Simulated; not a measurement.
## Collinear magnetic orders of CoO

Wanted: the moments of CoO and the energy of each order that was tried.

Calculated with an electronic-structure code; PBEsol with U = 3.5 eV on Co d; plane-wave spin-polarised DFT, collinear, default PAW files, self-consistent single point.

Report form: the programs' logs are mostly left out.

**1. Starting point**

Symmetry: Fm-3m, No. 225, cubic system. The conventional cell has a = 4.263 Å, b = 4.263 Å, c = 4.263 Å, α = 90.00°, β = 90.00°, γ = 90.00°. Nearest to Co lie 6 O at 2.13 Å. Nearest to O lie 6 Co at 2.13 Å. Farther neighbours and most contacts between anions are not listed.

Structure file:

```cif
data_structure
_symmetry_space_group_name_H-M 'Fm-3m'
_symmetry_Int_Tables_number 225
_cell_length_a 4.2630
_cell_length_b 4.2630
_cell_length_c 4.2630
_cell_angle_alpha 90.000
_cell_angle_beta 90.000
_cell_angle_gamma 90.000
_cell_volume 77.47
loop_
_atom_site_label
_atom_site_type_symbol
_atom_site_symmetry_multiplicity
_atom_site_Wyckoff_symbol
_atom_site_fract_x
_atom_site_fract_y
_atom_site_fract_z
_atom_site_occupancy
Co1 Co 4 a 0.00000 0.00000 0.00000 1
O1 O 4 b 0.50000 0.00000 0.00000 1
```

**2. Start 1: ferro +**

The first start has every moment pointing the same way.

The input, input.yaml:

```yaml
crystal:
  lattice:
    - [0.0, 2.1315, 2.1315]
    - [2.1315, 0.0, 2.1315]
    - [2.1315, 2.1315, 0.0]
  atoms:
    - { symbol: Co, position: [0.0, 0.0, 0.0], spin: 3.0 }
    - { symbol: O, position: [0.5, 0.5, 0.5] }
magnetization:
  spin_polarized: true
kpoints:
  mp_grid: { grid: [10, 10, 10] }
hamiltonian:
  xc: pbesol
  hubbard:
    sites: [{ species: Co, l: d, u_eff: 3.5 }]
    projectors: ortho-atomic
scf:
  occupations: { method: fermi_dirac, width: 0.05 }
checkpoint:
  write: ground.run
  compress: false
  write_wavefunctions: false
  write_every: 100000
```

On the command line:

```sh
> dft run input.yaml --threads 4 --pin off --max-ram 8192MiB --backend cpu --events-out ev --progress --plain --runs-dir out
```

Wall time 13 s (4 threads of Arm Neoverse V2, shared host); peak memory 0.76 GiB; 47 s of CPU time.

Site moment by atom:

| atom | site moment (μB) |
| --- | --- |
| Co1 | 2.60 |
| O2 | 0.24 |

The run ends ferromagnetic, with moments up to 2.60 μB.

**3. Run 2 (antiferro q=(0,1/2,1/2) +−)**

Wavevectors q are in fractions of the reciprocal vectors of the first cell as typed.

Opposed moments come next; the k mesh has the same density, so that energies compare.

To compare like with like, the orbital state of the lowest run so far is carried over.

This order needs a doubled cell of 4 atoms.

The input, input.yaml:

```yaml
crystal:
  lattice:
    - [0.0, 2.1315, 2.1315]
    - [4.263, 0.0, 4.263]
    - [4.263, 2.1315, 2.1315]
  atoms:
    - { symbol: Co, position: [0.0, 0.0, 0.0], spin: 3.0 }
    - { symbol: Co, position: [0.0, 0.5, 0.0], spin: -3.0 }
    - { symbol: O, position: [0.5, 0.0, 0.5] }
    - { symbol: O, position: [0.5, 0.5, 0.5] }
magnetization:
  spin_polarized: true
kpoints:
  mp_grid: { grid: [10, 5, 10] }
hamiltonian:
  xc: pbesol
  hubbard:
    occupation_matrices:
      a0_more:
        matrix:
          - [0.9967, 0.0, 0.0, 0.0, 0.0]
          - [0.0, 0.998, 0.0, 0.0, 0.0]
          - [0.0, 0.0, 0.998, 0.0, 0.0]
          - [0.0, 0.0, 0.0, 0.9967, 0.0]
          - [0.0, 0.0, 0.0, 0.0, 0.998]
      a0_less:
        matrix:
          - [0.1756, -0.065, -0.065, 0.0, -0.1299]
          - [-0.065, 0.6564, -0.3, -0.1125, 0.3]
          - [-0.065, -0.3, 0.6564, 0.1125, 0.3]
          - [0.0, -0.1125, 0.1125, 0.1756, 0.0]
          - [-0.1299, 0.3, 0.3, 0.0, 0.6564]
    sites:
      - { site: 0, l: d, u_eff: 3.5, starting_ns: [{ spin: up, occupation_matrix: a0_more }, { spin: down, occupation_matrix: a0_less }] }
      - { site: 1, l: d, u_eff: 3.5, starting_ns: [{ spin: up, occupation_matrix: a0_less }, { spin: down, occupation_matrix: a0_more }] }
    projectors: ortho-atomic
scf:
  occupations: { method: fermi_dirac, width: 0.05 }
  lower_state_search: "off"
checkpoint:
  write: ground.run
  compress: false
  write_wavefunctions: false
  write_every: 100000
```

The job ended after 5.7 s (4 threads; peak memory 0.69 GiB; 22 s of CPU time).

Site moment by atom:

| atom | site moment (μB) |
| --- | --- |
| Co1 | 2.59 |
| Co2 | -2.59 |
| O3 | -0.08 |
| O4 | 0.08 |

The run ends antiferromagnetic, with moments up to 2.59 μB, 9.70 meV an atom above the first run in free energy.

**4. Start 3: antiferro q=(0,0,1/2) +−**

A self-consistent run from these starting moments shows which magnetic state they lead to.

The shells start from the occupation matrices of the lowest run so far, in the hope that the orders share one orbital state.

This order needs a doubled cell of 4 atoms.

This run holds the same structure in another cell (b 6.029 → 3.014 Å, c 5.221 → 6.029 Å, α 30.0 → 60.0°, β 54.7 → 60.0°).

input.yaml: that of step 3 with these lines changed.

```diff
@@ -3,9 +3,9 @@
     - [0.0, 2.1315, 2.1315]
-    - [4.263, 0.0, 4.263]
-    - [4.263, 2.1315, 2.1315]
+    - [2.1315, 0.0, 2.1315]
+    - [4.263, 4.263, 0.0]
   atoms:
     - { symbol: Co, position: [0.0, 0.0, 0.0], spin: 3.0 }
-    - { symbol: Co, position: [0.0, 0.5, 0.0], spin: -3.0 }
-    - { symbol: O, position: [0.5, 0.0, 0.5] }
-    - { symbol: O, position: [0.5, 0.5, 0.5] }
+    - { symbol: Co, position: [0.0, 0.0, 0.5], spin: -3.0 }
+    - { symbol: O, position: [0.5, 0.5, 0.25] }
+    - { symbol: O, position: [0.5, 0.5, 0.75] }
 magnetization:
@@ -13,3 +13,3 @@
 kpoints:
-  mp_grid: { grid: [10, 5, 10] }
+  mp_grid: { grid: [10, 10, 5] }
 hamiltonian:
```

Wall time 6.9 s (4 threads); peak memory 0.57 GiB.

Site moment by atom:

| atom | site moment (μB) |
| --- | --- |
| Co1 | 2.52 |
| Co2 | -2.52 |
| O3 | 0.00 |
| O4 | 0.00 |

The run ends antiferromagnetic, with moments up to 2.52 μB, 45.4 meV an atom below the first run in free energy.

**5. Run 4 (ferro +)**

An open shell under U can end in several orbital states, so this order is run again from the occupation matrices of the lowest run so far.

The input, input.yaml:

```yaml
crystal:
  lattice:
    - [0.0, 2.1315, 2.1315]
    - [2.1315, 0.0, 2.1315]
    - [2.1315, 2.1315, 0.0]
  atoms:
    - { symbol: Co, position: [0.0, 0.0, 0.0], spin: 3.0 }
    - { symbol: O, position: [0.5, 0.5, 0.5] }
magnetization:
  spin_polarized: true
kpoints:
  mp_grid: { grid: [10, 10, 10] }
hamiltonian:
  xc: pbesol
  hubbard:
    occupation_matrices:
      a0_more:
        matrix:
          - [0.9921, 0.0, 0.0, 0.0, -0.0002]
          - [0.0, 0.9972, 0.0004, 0.0003, -0.0005]
          - [0.0, 0.0004, 0.9972, -0.0003, -0.0005]
          - [0.0, 0.0003, -0.0003, 0.9922, 0.0]
          - [-0.0002, -0.0005, -0.0005, 0.0, 0.997]
      a0_less:
        matrix:
          - [0.1919, -0.0622, -0.0622, 0.0, -0.1183]
          - [-0.0622, 0.6711, -0.2915, -0.1063, 0.3089]
          - [-0.0622, -0.2915, 0.6711, 0.1063, 0.3089]
          - [0.0, -0.1063, 0.1063, 0.195, 0.0]
          - [-0.1183, 0.3089, 0.3089, 0.0, 0.6361]
    sites:
      - { site: 0, l: d, u_eff: 3.5, starting_ns: [{ spin: up, occupation_matrix: a0_more }, { spin: down, occupation_matrix: a0_less }] }
    projectors: ortho-atomic
scf:
  occupations: { method: fermi_dirac, width: 0.05 }
  lower_state_search: "off"
checkpoint:
  write: ground.run
  compress: false
  write_wavefunctions: false
  write_every: 100000
```

Elapsed: 3.8 s, on 4 threads; peak memory 0.43 GiB; 14 s of CPU time.

The run ends ferromagnetic, with moments up to 2.60 μB.

It ends on the same state as the earlier run of this order.

**6. Run 5 (antiferro q=(0,1/2,1/2) +−)**

The same order again, its shells started from the orbital state of the lowest run.

input.yaml: that of step 5 with these lines changed.

```diff
@@ -3,6 +3,8 @@
     - [0.0, 2.1315, 2.1315]
-    - [2.1315, 0.0, 2.1315]
-    - [2.1315, 2.1315, 0.0]
+    - [4.263, 0.0, 4.263]
+    - [4.263, 2.1315, 2.1315]
   atoms:
     - { symbol: Co, position: [0.0, 0.0, 0.0], spin: 3.0 }
+    - { symbol: Co, position: [0.0, 0.5, 0.0], spin: -3.0 }
+    - { symbol: O, position: [0.5, 0.0, 0.5] }
     - { symbol: O, position: [0.5, 0.5, 0.5] }
@@ -11,3 +13,3 @@
 kpoints:
-  mp_grid: { grid: [10, 10, 10] }
+  mp_grid: { grid: [10, 5, 10] }
 hamiltonian:
@@ -32,2 +34,3 @@
       - { site: 0, l: d, u_eff: 3.5, starting_ns: [{ spin: up, occupation_matrix: a0_more }, { spin: down, occupation_matrix: a0_less }] }
+      - { site: 1, l: d, u_eff: 3.5, starting_ns: [{ spin: up, occupation_matrix: a0_less }, { spin: down, occupation_matrix: a0_more }] }
     projectors: ortho-atomic
```

It took 6.5 s on 4 threads; peak memory 0.7 GiB; 25 s of CPU time.

The run ends antiferromagnetic, with moments up to 2.59 μB, 9.70 meV an atom above the first run in free energy.

It ends on the same state as the earlier run of this order.

**7. The states side by side**

Lowest of the starts tried; no proof of the ground state. Ranking, by row:

| typed order | final state | order kept | energy over the lowest (meV an atom) | energy (meV a magnetic atom) | largest moment (μB) | net moment (μB a cell) | atoms |
| --- | --- | --- | --- | --- | --- | --- | --- |
| antiferro q=(0,0,1/2) +- | antiferromagnetic | yes | 0 | 0 | 2.525 | 0 | 4 |
| ferro + | ferromagnetic | yes | 45.45 | 90.89 | 2.596 | 3 | 2 |
| antiferro q=(0,1/2,1/2) +- | antiferromagnetic | yes | 55.14 | 110.3 | 2.589 | 0 | 4 |

**8. Check by the couplings**

Couplings from a run on the lowest state (constrained moments), the nearest shells, then any above a tenth of the largest J:

| pair | distance (Å) | mean J (meV) | range within the shell (meV) |
| --- | --- | --- | --- |
| Co–Co | 3.01 | 1.17 | 1.7 |
| Co–Co | 4.26 | -7.54 | 0.11 |
| Co–Co | 5.22 | 0.0141 | 0.053 |
| Co–Co | 6.03 | -0.122 | 0.011 |
| Co–Co | 6.74 | -0.0382 | 0.054 |
| Co–Co | 7.38 | -0.00350 | 0 |
| Co–Co | 7.98 | -0.00121 | 0 |
| Co–Co | 8.53 | 0.153 | 0 |

With E = −Σ J e·e over ordered pairs, summed pair by pair out to 9.04 Å, the orders cost (meV a magnetic atom):

| typed order | self-consistent | from the couplings |
| --- | --- | --- |
| antiferro q=(0,0,1/2) +- | 0.0 | 0.0 |
| ferro + | 90.9 | 76.1 |
| antiferro q=(0,1/2,1/2) +- | 110.3 | 94.1 |

**9. Outcome**

```json
{"lowest state found": "antiferromagnetic (typed antiferro q=(0,0,1/2) +−)", "largest site moment in that state": "2.52 μB", "net moment a cell in that state": "0 μB", "next state": "ferromagnetic, 90.9 meV a magnetic atom higher"}
```

What this shows: Of the runs that finished, the antiferromagnetic state from the start «antiferro q=(0,0,1/2) +−» lies lowest, with moments up to 2.52 μB, 91 meV a magnetic atom below the next, a ferromagnetic state. The moments on Co change by no more than 3 % between the orders, so they keep their size. A coupling run on the lowest state with moments reads a negative rotation (-18 meV a cell at q = (-0.50, -0.50, 0.00) of its cell, a point of a coarse mesh), so another order, collinear or not, may lie lower; for orders in the ranking the self-consistent energies outweigh this reading. The couplings rank the orders as the self-consistent runs do; the largest miss is 16.2 meV, on an order at 110 meV.

To bear in mind: Only 3 distinct collinear end states were compared; further patterns, canted and longer-period orders are not in the ranking. The cell is a database entry; whether it is the phase that this substance takes at low temperature was not checked, so the results belong to this structure alone. The program's own search for lower states was off in the run that this rests on.

[Logs and program files are shortened in this print: banners, set-up blocks, solver, clock and traceback lines can be left out without a mark of their own.]

[Logs are printed without paths, hosts, clocks, repeated set-up lines and the standing remarks that a program may print on its own settings, such as how far it seeks lower states.]

[Hosts, paths, dates, database ids (printed as entryN), source tags and the programs' standing remarks are cut or masked in the printed files.]

[Where a cell is said to come from a database of computed structures, the database is the Materials Project.]
